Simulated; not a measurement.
# ZnSnO3: optical spectrum from first principles

Aim: the dielectric function of ZnSnO3, and the optical constants that follow from it.

Program: an electronic-structure code. Level of theory: DFT, PBE, plane-wave PAW, default files, scalar-relativistic, independent-particle optical response without local fields. Results are calculated unless marked as measured.

## Step 1: The starting structure

Symmetry: R3c, No. 161, trigonal system. Conventional cell: a = 5.351 Å, b = 5.351 Å, c = 14.224 Å, α = 90.00°, β = 90.00°, γ = 120.00°. Sn has 6 O at 2.07 to 2.13 Å nearest. Nearest to Zn lie 6 O at 2.03 to 2.36 Å. Nearest to O lie 2 Zn at 2.03 to 2.36 Å and 2 Sn at 2.07 to 2.13 Å. Farther neighbours and most contacts between anions are not listed.

Coordinates:

```cif
data_structure
_symmetry_space_group_name_H-M 'R3c:H'
_symmetry_Int_Tables_number 161
_cell_length_a 5.3509
_cell_length_b 5.3509
_cell_length_c 14.2244
_cell_angle_alpha 90.000
_cell_angle_beta 90.000
_cell_angle_gamma 120.000
_cell_volume 352.71
loop_
_atom_site_label
_atom_site_type_symbol
_atom_site_symmetry_multiplicity
_atom_site_Wyckoff_symbol
_atom_site_fract_x
_atom_site_fract_y
_atom_site_fract_z
_atom_site_occupancy
Sn1 Sn 6 a 0.33333 0.66667 0.16851 1
Zn1 Zn 6 a 0.66667 0.33333 0.11741 1
O1 O 18 b 0.32187 0.35809 0.07089 1
```

## Step 2: Ground state and bands

The self-consistent density comes first; it also tells whether there is a gap, which decides the occupations and the need for a Drude term.

This step: DFT, PBE, plane-wave PAW, default files, scalar-relativistic, ground state.

Contents of input.yaml:

```yaml
crystal:
  lattice:
    - [2.6754450381, 1.5446689129, 4.7414820938]
    - [-2.6754450381, 1.5446689129, 4.7414820938]
    - [0.0, -3.0893378259, 4.7414820938]
  atoms:
    - { symbol: Sn, position: [0.501844, 0.501844, 0.501844] }
    - { symbol: Sn, position: [0.001844, 0.001844, 0.001844] }
    - { symbol: Zn, position: [0.784072, 0.784072, 0.784072] }
    - { symbol: Zn, position: [0.284072, 0.284072, 0.284072] }
    - { symbol: O, position: [0.392769, 0.107106, 0.712808] }
    - { symbol: O, position: [0.712808, 0.392769, 0.107106] }
    - { symbol: O, position: [0.107106, 0.712808, 0.392769] }
    - { symbol: O, position: [0.212808, 0.607106, 0.892769] }
    - { symbol: O, position: [0.607106, 0.892769, 0.212808] }
    - { symbol: O, position: [0.892769, 0.212808, 0.607106] }
kpoints:
  mp_grid: { grid: [5, 5, 5] }
  band_path:
    path:
      - [[0.0, 0.0, 0.0], [0.5, 0.0, 0.0], [0.5, 0.23742072, -0.23742072]]
      - [[0.76257928, 0.5, 0.23742072], [0.5, 0.5, 0.5], [0.0, 0.0, 0.0], [0.36871036, 0.0, -0.36871036]]
      - [[0.63128964, 0.36871036, 0.0], [0.5, 0.5, 0.0], [0.63128964, 0.63128964, 0.23742072], [0.5, 0.5, 0.5]]
      - [[0.5, 0.0, 0.0], [0.76257928, 0.36871036, 0.36871036]]
    npoints: 6
scf:
  occupations: { method: fermi_dirac, width: 0.05 }
  n_extra_bands: 14
hamiltonian:
  xc: pbe
  pseudopotentials: { kind: paw }
output:
  forces: true
  stress: true
  populations: true
  write_bands: true
```

On the command line:

```sh
dft run input.yaml --threads 4 --pin off --max-ram 8192MiB --backend cpu --events-out ev --progress --plain --runs-dir out
```

Numbers of over 12 decimals in the logs are rounded to 6 here.

What it wrote:

```text
scf.n_extra_bands = 14 over 44 filled bands (N_el = 88.0): the run solves 58 bands
Engine: dft, x86_64-unknown-linux-gnu
Pseudopotentials: kind: paw
Pseudopotential: Sn, paw, valence charge 14, recommended cutoff 420 eV (normal), Sn.paw
Pseudopotential: Zn, paw, valence charge 12, recommended cutoff 420 eV (normal), Zn.paw
Pseudopotential: O, paw, valence charge 6, recommended cutoff 420 eV (normal), O.paw
Functional definition: PBE
  parameter kappa = 0.804
  parameter beta = 0.066725
  exchange = pbe_x(kappa = kappa, mu = beta*pi^2/3)
  correlation = pbe_c(beta = beta)
Crystal: 10 atoms, lattice volume = 117.570 Å³
Basis set: ecut = 420 eV, 2295 PW (Γ), exchange–correlation on 80×80×80 points (8 copies of the dense FFT grid, shifted against one another)
Bands: 58, of which v1, the nominal top of the filled ones, is band 44 counted from 1 (43 counted from 0)
Symmetry: 6 space group operations
Space group: R3c (ITA 161), of the structure as read, at distance tolerance 4.9e-5 Å
k-points: 19 of 125 (time reversal used)
Non-local potential: Sn, projectors of the file, l = 0: 2, l = 1: 2, l = 2: 2, l = 3: 2
Non-local potential: Zn, projectors of the file, l = 0: 2, l = 1: 2, l = 2: 3, l = 3: 1
Non-local potential: O, projectors of the file, l = 0: 2, l = 1: 2, l = 2: 1
PAW form: soft (Blöchl's): semilocal exchange-correlation on the pseudo side does not see the compensation charge
PAW one-centre angular grid: Sn, 590 points (default); XC on 64 Gauss nodes
PAW one-centre angular grid: Zn, 590 points (default); XC on 64 Gauss nodes
PAW one-centre angular grid: O, 110 points (default); XC on 64 Gauss nodes
Initial density: superposition of atomic densities (neutral atoms: chi_scale 0, normalization atom), corrected by the library's trained network
Initial wavefunctions: pseudopotential atomic-orbital guess
Functional: x = pbe(κ = 0.804, μ = 0.219515), c = pbe(β = 0.066725)
SCF iter   1: F=—  HF=-22091.227605 eV  |F-HF|=—  |Δ(HF+E_count)|=         —  Δρ=1.53e-3  dr2=1.55e-3  ethr=1.77e-3  ⟨swp⟩=6.0  Hψ=4599  notcnv=0  defer=26
preconditioner: auto → Resta (q_TF=auto, 2.600 Å⁻¹)  ε∞=4.3  [insulator: Δε(μ)=1.073 eV  Ē_g=17.580 eV  σ=0.050 eV  W_gap=1.00  n_scr=32 (ndim 8)  ℏωp=32.1 eV  f_vac=0.017  D(μ)=0.00/eV (n_scr^D=0)  ε∞_Penn≈4.3]
SCF iter   2: F=—  HF=-22091.229848 eV  |F-HF|=—  |Δ(HF+E_count)|=   2.24e-3  Δρ=7.06e-4  dr2=3.60e-4  ethr=1.77e-6  ⟨swp⟩=2.1  Hψ=2113  notcnv=0  defer=107
SCF iter   3: F=—  HF=-22091.230158 eV  |F-HF|=—  |Δ(HF+E_count)|=   3.10e-4  Δρ=2.48e-4  dr2=6.95e-5  ethr=4.09e-7  ⟨swp⟩=2.2  Hψ=1512  notcnv=0  defer=107
SCF iter   4: F=—  HF=-22091.230187 eV  |F-HF|=—  |Δ(HF+E_count)|=   2.85e-5  Δρ=1.11e-4  dr2=6.28e-6  ethr=7.90e-8  ⟨swp⟩=2.0  Hψ=1474  notcnv=0  defer=107
SCF iter   5: F=—  HF=-22091.230185 eV  |F-HF|=—  |Δ(HF+E_count)|=   1.70e-6  Δρ=3.36e-5  dr2=9.22e-7  ethr=7.13e-9  ⟨swp⟩=2.0  Hψ=1465  notcnv=0  defer=107
SCF iter   6: F=—  HF=-22091.230186 eV  |F-HF|=—  |Δ(HF+E_count)|=   5.21e-7  Δρ=1.15e-5  dr2=1.13e-7  ethr=1.05e-9  ⟨swp⟩=2.0  Hψ=1464  notcnv=0  defer=107
SCF iter   7: F=-22091.230186 eV  HF=-22091.230186 eV  |F-HF|=2.23e-9  |Δ(HF+E_count)|=   7.99e-8  Δρ=3.40e-6  dr2=1.10e-8  ethr=1.14e-10  ⟨swp⟩=9.9  Hψ=5017  notcnv=0
SCF 1 converged in 7 iterations: F = -22091.230186 eV  dr2 = 1.10e-8
  greatest PAW one-centre occupation: 0.995 electrons in one spin orbital (limit 2), on the Sn atom at site 0 (counted from 0), in its partial waves of l = 2
NSCF: frozen V_eff on 58 k-points
SCF converged after 7 iterations
Free energy (F): -22091.230186 eV
Harris-Foulkes:  -22091.230186 eV  (|F-HF|=2.23e-9)
Internal energy: -22091.230184 eV  (E = F + TS)
E sigma→0 (E₀):  -22091.230185 eV
Entropy (-TS):   -0.000002 eV (-0.000 meV/atom)
Fermi energy:    9.165328 eV
--- Per-component energies (eV) ---
  E_band       = -23.402488
  E_kinetic    = 1687.716859
  E_local      = -6573.075048  (includes V_loc(G=0)·N_el)
  E_nonlocal   = 1471.176912
  E_hartree    = 3007.133063
  E_xc         = -1472.738894
  E_vxc        = -850.937985  (∫ρ·V_xc dr)
  E_paw        = -12910.626350  (= ΣΔE_a)
  E_vpaw       = -1772.558618  (= ΣTr[D̂ρ^β])
  E_aug_tail   = 0.013809  (compensation charges beyond the density's cutoff)
  E_ewald      = -7300.830536
  E_smearing   = -0.000002  (= −TS)
  E_closure    = 0.000000  (closes the sum)
  Σ components = -22091.230186   (vs F -22091.230186, Δ=0.00e0)
--- Forces (eV/Å), atoms counted from 1 ---
  atom   1  Sn     0.00000000    -0.00000000     0.00913795
  atom   2  Sn    -0.00000000    -0.00000000     0.00913795
  atom   3  Zn    -0.00000000     0.00000000    -0.03402762
  atom   4  Zn     0.00000000     0.00000000    -0.03402762
  atom   5  O      0.03130138    -0.00888165     0.00829034
  atom   6  O     -0.00795895     0.03154862     0.00829034
  atom   7  O     -0.02334243    -0.02266697     0.00829034
  atom   8  O      0.02334243    -0.02266697     0.00829034
  atom   9  O     -0.03130138    -0.00888165     0.00829034
  atom  10  O      0.00795895     0.03154862     0.00829034
  max |Σ_I F_I| component: 3.73e-5 eV/Å
--- Stress (GPa, compression-positive) ---
       -0.878246       0.000000       0.000000
        0.000000      -0.878246      -0.000000
        0.000000      -0.000000      -0.538516
  P = ⅓ Tr σ = -0.7650 GPa (-7.650 kbar)
--- Band table (eV; the first three rows and the last of 19) ---
  k-point 0: bands = [... 40 lower, 8.0645, 8.0645, 8.5654, 8.5654, 9.6349, 14.1171, 14.5335, 15.9155, ... 10 higher]
  k-point 1: bands = [... 40 lower, 8.0414, 8.1593, 8.3884, 8.5026, 10.7315, 14.2995, 14.3627, 15.5208, ... 10 higher]
  k-point 2: bands = [... 40 lower, 7.8973, 7.9775, 8.3181, 8.3837, 12.2109, 13.4372, 14.4351, 15.1652, ... 10 higher]
  k-point 18: bands = [... 40 lower, 7.8991, 8.1652, 8.2257, 8.3048, 12.8426, 13.1768, 15.3581, 15.4019, ... 10 higher]
--- Löwdin populations: 10 sites ---
  site symbol       q [e]
     0     Sn     12.4097
     1     Sn     12.4097
     2     Zn     10.5247
     3     Zn     10.5247
     4      O      6.9288
     5      O      6.9288
     6      O      6.9288
     7      O      6.9288
     8      O      6.9288
     9      O      6.9288
  spilling = 0.006349 (of n_electrons = 88.000000)
```

It took 4.8 s on 4 threads of Intel Xeon 6975P-C (Granite Rapids), shared host; peak memory 0.69 GiB.

The column dr2 measures how far the density is from self-consistency, as an energy; F and HF (Harris–Foulkes) agree once it is small.

Numbers from this step:

- free energy: -22091.2302 eV
- Fermi energy: 9.165 eV
- gap by band count: 1.070 eV
- electrons: 88
- symmetry operations: 6
- pressure: -0.7650 GPa
- volume: 117.6 Å³
- gap on the path: 1.070 eV
- least direct gap on the path: 1.070 eV

There is a gap, 1.07 eV on the path, so no carriers' term is needed. The cell is left with a pressure of -0.8 GPa and forces up to 0.03 eV/Å, as it stands unrelaxed at this level.

Electronic bands along the path, in eV, zero at the Fermi level; v1 is the highest filled band, c1 the lowest empty one:

```tsv
point	v4	v3	v2	v1	c1	c2	c3	c4
Γ	-1.10	-1.10	-0.60	-0.60	0.47	4.95	5.37	6.75
halfway	-1.15	-1.03	-0.82	-0.69	1.96	5.03	5.16	6.36
L	-1.31	-1.31	-0.82	-0.82	3.68	3.68	5.57	5.57
halfway	-1.22	-1.22	-0.80	-0.80	3.80	3.80	5.64	5.64
B1	-1.21	-1.21	-0.83	-0.83	4.14	4.14	5.80	5.80
jump to B	-1.21	-1.21	-0.83	-0.83	4.14	4.14	5.80	5.80
halfway	-1.20	-1.20	-0.88	-0.88	3.93	3.93	6.19	6.19
Z	-0.86	-0.86	-0.86	-0.86	3.50	3.50	6.31	6.31
halfway	-1.00	-1.00	-0.66	-0.66	1.80	4.65	5.58	6.75
Γ	-1.10	-1.10	-0.60	-0.60	0.47	4.95	5.37	6.75
halfway	-1.14	-1.02	-0.85	-0.65	2.35	4.88	5.07	6.42
X	-1.32	-1.20	-0.81	-0.78	3.91	4.17	5.64	5.92
jump to Q	-1.32	-1.20	-0.81	-0.78	3.91	4.17	5.64	5.92
halfway	-1.46	-1.22	-0.81	-0.76	3.80	4.70	5.53	6.28
F	-1.43	-1.25	-0.82	-0.75	3.78	5.00	5.38	6.59
halfway	-1.42	-1.22	-0.84	-0.79	3.83	4.86	5.46	6.45
P1	-1.47	-1.11	-0.90	-0.86	3.99	4.46	5.67	6.25
halfway	-1.23	-1.02	-0.97	-0.84	3.83	3.86	6.18	6.28
Z	-0.86	-0.86	-0.86	-0.86	3.50	3.50	6.31	6.31
jump to L	-1.31	-1.31	-0.82	-0.82	3.68	3.68	5.57	5.57
halfway	-1.52	-1.02	-0.91	-0.89	3.80	3.94	5.54	5.89
P	-1.47	-1.11	-0.90	-0.86	3.99	4.46	5.67	6.25
```

## Step 3: Spectrum

The spectrum is a sum over vertical transitions between filled and empty bands at the fixed density, so many empty bands are needed.

This step: DFT, PBE, plane-wave PAW, default files, scalar-relativistic, independent-particle optical response without local fields.

input.yaml, the sections that differ from step 2:

```yaml
kpoints:
  mp_grid: { grid: [5, 5, 5] }
scf:
  occupations: { method: fixed }
output:
  optics:
    e_range: [0, 14]
    de: 0.05
    sigma: 0.1
    nscf_kmesh: { grid: [6, 6, 6] }
    bands: { spectra_wanted_up_to: 14 }
# crystal, hamiltonian: as in step 2
```

What it wrote:

```text
[...]
Crystal: 10 atoms, lattice volume = 117.570 Å³
Basis set: ecut = 420 eV, 2295 PW (Γ)
Bands: 54, of which v1, the nominal top of the filled ones, is band 44 counted from 1 (43 counted from 0)
Symmetry: 6 space group operations
[...]
k-points: 19 of 125 (time reversal used)
[...]
SCF iter   1: F=—  HF=-22091.227596 eV  |F-HF|=—  |Δ(HF+E_count)|=         —  Δρ=1.53e-3  dr2=1.58e-3  ethr=1.77e-3  ⟨swp⟩=5.0  Hψ=3588  notcnv=0  defer=150
[...]
SCF iter  10: F=-22091.230302 eV  HF=-22091.230302 eV  |F-HF|=0.00e0  |Δ(HF+E_count)|=  1.16e-10  Δρ=6.55e-8  dr2=6.42e-12  ethr=1.00e-12  ⟨swp⟩=9.3  Hψ=4495  notcnv=0
SCF 1 converged in 10 iterations: F = -22091.230302 eV  dr2 = 6.42e-12
[...]
NSCF: frozen V_eff on 32 k-points
[...]
output.optics: what the bands over the 84 summed would add to eps1, eps2 and the energy-loss function is held between a lower and an upper bound (8 Lanczos steps). eps1, eps2 and their loss function (loss_summed_bands) are given on every row as the summed bands alone make them. Along an axis, on a row where the two bounds hold the loss function to about 1 % of the greater of itself and 0.5 % of |1/eps|, its cell (loss_completed) is given, with the completed eps1 and eps2 that it is formed of (a cell that is left empty reads nan in the table and null in the record). The two bounds hold it so along every axis on all 281 rows up to 14.000 eV. [rest of the remark cut]
SCF converged after 10 iterations
Free energy (F): -22091.230302 eV
[...]
Internal energy: -22091.230302 eV  (E = F + TS)
E sigma→0 (E₀):  -22091.230302 eV
Fermi energy:    8.565405 eV
[...]
--- Band table (eV; the first three rows and the last of 19) ---
  k-point 0: bands = [... 40 lower, 8.0645, 8.0645, 8.5654, 8.5654, 9.6349, 14.1171, 14.5336, 15.9155, ... 6 higher]
  k-point 1: bands = [... 40 lower, 8.0415, 8.1594, 8.3884, 8.5026, 10.7316, 14.2996, 14.3627, 15.5209, ... 6 higher]
  k-point 2: bands = [... 40 lower, 7.8973, 7.9775, 8.3181, 8.3837, 12.2109, 13.4372, 14.4351, 15.1652, ... 6 higher]
  k-point 18: bands = [... 40 lower, 7.8992, 8.1653, 8.2257, 8.3049, 12.8426, 13.1768, 15.3581, 15.4019, ... 6 higher]
```

Elapsed: 39 s, on 4 threads; peak memory 1.7 GiB.

Numbers from this step:

```
electronic dielectric constant ε∞, mean over x, y and z (by symmetry where fewer were run)                                                          : 5.188
absorption onset, first axis (α over 10⁴ cm⁻¹, or the direct gap if that lies higher)                                                               : 1.751 eV
main peak of Im epsilon, first axis                                                                                                                 : 7.712 eV
photocurrent from vertical transitions in a film 500 nm thick on a perfect mirror (two passes), AM1.5G, no front reflection, all carriers collected : 25.85 mA/cm²
least direct gap on the mesh                                                                                                                        : 1.070 eV
bands summed                                                                                                                                        : 84
spectra valid up to                                                                                                                                 : 24.41 eV
program's estimate of the k-sum error in Im epsilon                                                                                                 : 0.14 %
electrons in the f-sum                                                                                                                              : 36.29
```

The Im ε has structure finer than the step of the table below, so its rows give means over 0.25 eV, whole bins alone (the curve runs from 0 to 14 eV). Peaks (eV: height): E ∥ x or y 6.700: 4.84, 7.700: 5.60, 11.300: 4.04; E ∥ z 6.250: 4.12, 8.050: 3.74, 10.900: 4.13.

Im ε against photon energy; means over each step:

```tsv
photon energy (eV)	E ∥ x or y	E ∥ z
0.75	9.8e-6	0
1.00	0.00724	1.7e-4
1.25	0.0534	0.00344
1.50	0.111	0.177
1.75	0.319	0.977
2.00	0.896	1.35
2.25	1.28	1.48
2.50	1.53	1.55
2.75	1.67	1.59
3.00	1.77	1.61
3.25	1.84	1.62
3.50	1.90	1.62
3.75	1.96	1.62
4.00	2.05	1.63
4.25	2.19	1.75
4.50	2.45	2.20
4.75	2.65	2.45
5.00	2.90	2.45
5.25	2.88	2.62
5.50	3.07	2.88
5.75	3.03	3.16
6.00	2.72	3.84
6.25	3.23	4.06
6.50	4.08	3.70
6.75	4.64	3.37
7.00	4.44	3.19
7.25	4.39	3.46
7.50	4.41	3.63
7.75	5.39	3.32
8.00	5.12	3.60
8.25	4.87	3.28
8.50	4.35	3.33
8.75	3.98	3.40
9.00	3.80	3.18
9.25	3.57	3.31
9.50	3.74	3.64
9.75	3.54	3.51
10.00	3.28	3.42
10.25	2.99	3.26
10.50	2.94	3.60
10.75	3.10	4.02
11.00	3.63	3.87
11.25	3.93	3.53
11.50	3.64	3.46
11.75	3.38	3.53
12.00	3.12	3.72
12.25	2.96	3.30
12.50	3.12	3.02
12.75	2.95	2.88
13.00	2.94	3.01
13.25	2.65	2.90
13.50	2.45	2.74
13.75	2.48	2.46
```

The Re ε by photon energy:

```tsv
photon energy (eV)	E ∥ x or y	E ∥ z
0.0	5.24	5.09
0.5	5.29	5.14
1.0	5.46	5.32
1.5	5.81	6.03
2.0	6.31	5.75
2.5	5.90	5.28
3.0	5.58	5.04
3.5	5.40	4.93
4.0	5.38	5.03
4.5	5.42	5.42
5.0	5.14	4.97
5.5	4.95	4.86
6.0	4.88	4.66
6.5	5.35	3.33
7.0	4.22	3.36
7.5	4.31	3.11
8.0	2.70	3.01
8.5	1.54	2.83
9.0	1.43	2.42
9.5	1.57	2.41
10.0	1.21	2.02
10.5	1.59	2.48
11.0	1.81	1.22
11.5	0.666	1.21
12.0	0.537	0.799
12.5	0.652	0.531
13.0	0.373	0.628
13.5	0.281	0.172
14.0	0.197	0.227
```

Values under 1 per cm are given as 1. Table of absorption coefficient by photon energy:

```tsv
photon energy (eV)	E ∥ x or y (1/cm)	E ∥ z (1/cm)
0.0	1	1
0.5	1	1
1.0	73.4	1.10
1.5	3293	2829
2.0	37227	56908
2.5	79556	84363
3.0	1.1e5	1.1e5
3.5	1.4e5	1.3e5
4.0	1.8e5	1.4e5
4.5	2.3e5	2.1e5
5.0	3.2e5	2.7e5
5.5	3.7e5	3.5e5
6.0	3.6e5	5.1e5
6.5	5.4e5	6.0e5
7.0	6.9e5	5.6e5
7.5	7.1e5	7.0e5
8.0	1.0e6	7.6e5
8.5	1.1e6	7.5e5
9.0	1.1e6	8.1e5
9.5	1.1e6	9.5e5
10.0	1.1e6	1.0e6
10.5	9.9e5	1.0e6
11.0	1.2e6	1.3e6
11.5	1.4e6	1.3e6
12.0	1.4e6	1.5e6
12.5	1.4e6	1.4e6
13.0	1.5e6	1.5e6
13.5	1.4e6	1.6e6
14.0	1.4e6	1.4e6
```

The reflectivity at normal incidence has structure finer than the step of the table below, so its rows give means over 0.25 eV, whole bins alone (the curve runs from 0 to 14 eV). Peaks (eV: height): E ∥ x or y 5.550: 19.1, 6.650: 23.5, 7.700: 25.7, 9.600: 20.6, 11.400: 23.3, 13.150: 22.2, 13.850: 20.0; E ∥ z 6.250: 20.9, 7.450: 18.8, 8.050: 18.9, 9.450: 18.8, 10.950: 22.3, 12.050: 22.9, 13.450: 21.7.

Table of reflectivity at normal incidence by photon energy; means over each step:

```tsv
photon energy (eV)	E ∥ x or y (%)	E ∥ z (%)
0.25	15.4	14.9
0.50	15.5	15.0
0.75	15.7	15.3
1.00	16.1	15.6
1.25	16.5	16.3
1.50	17.1	17.7
1.75	18.2	18.4
2.00	18.8	17.7
2.25	18.6	17.1
2.50	18.4	16.7
2.75	18.0	16.3
3.00	17.8	16.1
3.25	17.6	15.9
3.50	17.6	15.8
3.75	17.6	15.9
4.00	17.8	16.1
4.25	18.1	16.9
4.50	18.6	18.0
4.75	18.7	17.7
5.00	18.9	17.6
5.25	18.5	18.2
5.50	19.0	18.5
5.75	18.2	19.5
6.00	18.0	20.7
6.25	20.2	20.7
6.50	22.2	18.9
6.75	22.8	17.6
7.00	22.0	17.0
7.25	21.6	18.2
7.50	21.9	18.5
7.75	25.2	17.2
8.00	24.6	18.4
8.25	24.5	17.0
8.50	23.0	17.2
8.75	21.2	17.5
9.00	20.7	16.5
9.25	19.2	17.1
9.50	20.3	18.6
9.75	20.0	18.1
10.00	18.8	17.9
10.25	16.9	17.0
10.50	16.0	18.4
10.75	16.5	20.8
11.00	19.2	21.5
11.25	21.7	19.8
11.50	22.5	19.7
11.75	21.4	19.9
12.00	20.9	22.5
12.25	19.3	22.0
12.50	20.5	20.5
12.75	20.7	19.2
13.00	21.2	20.1
13.25	21.3	20.8
13.50	19.3	21.4
13.75	19.4	20.3
```

Loss function −Im 1/ε at q → 0 against energy loss; read off at these points:

```tsv
energy loss (eV)	E ∥ x or y	E ∥ z
0.50	0	0
1.00	1.1e-4	1.8e-6
1.50	0.00310	0.00251
2.00	0.0228	0.0389
2.50	0.0413	0.0510
3.00	0.0516	0.0575
3.50	0.0582	0.0601
4.00	0.0617	0.0581
4.50	0.0693	0.0643
5.00	0.0840	0.0800
5.50	0.0905	0.0908
6.00	0.0862	0.105
6.50	0.0900	0.150
7.00	0.118	0.149
7.50	0.116	0.158
8.00	0.153	0.162
8.50	0.204	0.174
9.00	0.229	0.199
9.50	0.226	0.191
10.00	0.268	0.216
10.20	0.281	0.215
10.50	0.264	0.188
11.00	0.219	0.233
11.50	0.268	0.259
12.00	0.313	0.255
12.50	0.302	0.321
13.00	0.332	0.315
13.50	0.406	0.363
14.00	0.439	0.457
```

From ε follow the optical constants at some laser and lamp lines:

```tsv
wavelength (nm)	n xy	k xy	R (%) xy	1/α xy	n z	k z	R (%) z	1/α z
1064	2.36	0.007	16.3	11 µm	2.33	0.000	16.0	314 µm
800	2.42	0.025	17.3	2.5 µm	2.49	0.047	18.2	1.3 µm
633	2.52	0.165	18.9	306 nm	2.42	0.272	17.8	185 nm
365	2.36	0.396	17.6	73 nm	2.25	0.360	15.9	81 nm
308	2.36	0.435	17.8	56 nm	2.28	0.358	16.2	69 nm
248	2.35	0.626	19.1	32 nm	2.29	0.535	17.6	37 nm
193	2.45	0.774	21.6	20 nm	2.08	0.935	19.6	16 nm
```

Rows near the edge hang on the gap, which this functional as a rule makes too small, and phonon-assisted absorption is left out.

At 1064 nm the birefringence n(z) − n(x) is -0.024: the crystal is uniaxial negative at this level.

The f-sum over the summed bands holds 36.3 of the cell's 88 electrons outside the frozen cores, 32 of which lie in bands more than 12 eV below the Fermi level, whose transitions come at higher energies. Up to 14 eV the strength has a mean oscillator energy of 7.6 eV, and these transitions give 83 % of ε∞ − 1 along x; the rest comes from higher ones.

(Part 1 of 2 ends here.)

[Logs are printed without paths, hosts, clocks, repeated set-up lines and the standing remarks that a program may print on its own settings, such as how far it seeks lower states.]

[Hosts, paths, dates, database ids (printed as entryN), source tags and the programs' standing remarks are cut or masked in the printed files.]
